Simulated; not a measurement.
The system is GdInPt, space group P-62m.

```xyz
18
Lattice="8.2375 0.0000 0.0000 -8.2375 14.2678 0.0000 -4.1188 7.1339 4.3082" Properties=species:S:1:pos:R:3 pbc="T T T"
Gd    2.4401    4.2264    2.1541
Gd   -1.6786   11.3603    2.1541
Gd   -9.9161   17.1752    2.1541
Gd   -5.7974   10.0413    2.1541
Gd   -4.8803   14.2678    2.1541
Gd   -0.7615    7.1339    2.1541
In    1.0317    1.7869    0.0000
In   -3.0871    8.9208    0.0000
In   -3.0871    5.3470    0.0000
In   -7.2058   12.4809    0.0000
In    6.1742    0.0000    0.0000
In    2.0554    7.1339    0.0000
Pt   -8.2375   14.2678    2.1541
Pt   -4.1188    7.1339    2.1541
Pt    0.0000    4.7559    0.0000
Pt   -4.1188   11.8898    0.0000
Pt    4.1188    2.3780    0.0000
Pt    0.0000    9.5119    0.0000
```

Method: PBEsol with U = 6 eV on Gd f; plane-wave spin-polarised DFT, collinear, default PAW files, self-consistent single point. Run with cutoff 420 eV, 6×6×12 k-mesh, Fermi-Dirac occupations, smearing width 0.1 eV, search for lower states off, initial order antiferro q=(0,1/2,1/2) +--+-+, supercell matrix ([1, 0, 0], [0, 2, 0], [0, 1, 1]), start orbitals atoms, PAW set soft 2, starting moments on Gd, summing to 0 μB. Functional: PBEsol with U = 6 eV on Gd f. The cell is a computed entry of a database, at its computed volume; whether it is the phase that this substance takes at low temperature was not checked, so the results belong to this structure alone. The program's own search for lower states was off in the run that this rests on. The 4f shell is half filled, so it carries no orbital moment to first order.

Q: Predict the site moment.

By Hund's rule a half-filled 4f shell holds seven parallel spins, so Gd carries about 7 μB. Opposed moments of equal size cancel, so the cell has no net moment. Symmetry leaves 6 kinds of site among the 18 atoms, and equivalent atoms carry values of equal size. Of the site moment by atom, the largest in size is 7.16 μB, on Gd1.

Site moment by atom:

```
atom  site moment (μB)
 Gd1              7.16
 Gd2             -7.16
 Gd3             -7.16
 Gd4              7.16
 Gd5             -7.14
 Gd6              7.14
 In7              0.00
 In8              0.00
 In9              0.00
In10              0.00
In11              0.00
In12              0.00
Pt13              0.03
Pt14             -0.03
Pt15              0.00
Pt16              0.00
Pt17              0.00
Pt18              0.00
```

Cost of the run (SCF, PBEsol+U, spin-polarised, GdInPt, 18 atoms, k-mesh 6×6×12, cutoff 420 eV): 13 min of wall time on 8 threads of Arm Neoverse N1, shared host.

[Logs and program files are shortened in this print: banners, set-up blocks, solver, clock and traceback lines can be left out without a mark of their own.]

[Logs are printed without paths, hosts, clocks, repeated set-up lines and the standing remarks that a program may print on its own settings, such as how far it seeks lower states.]

[Hosts, paths, dates, database ids (printed as entryN), source tags and the programs' standing remarks are cut or masked in the printed files.]

[Where a cell is said to come from a database of computed structures, the database is the Materials Project.]
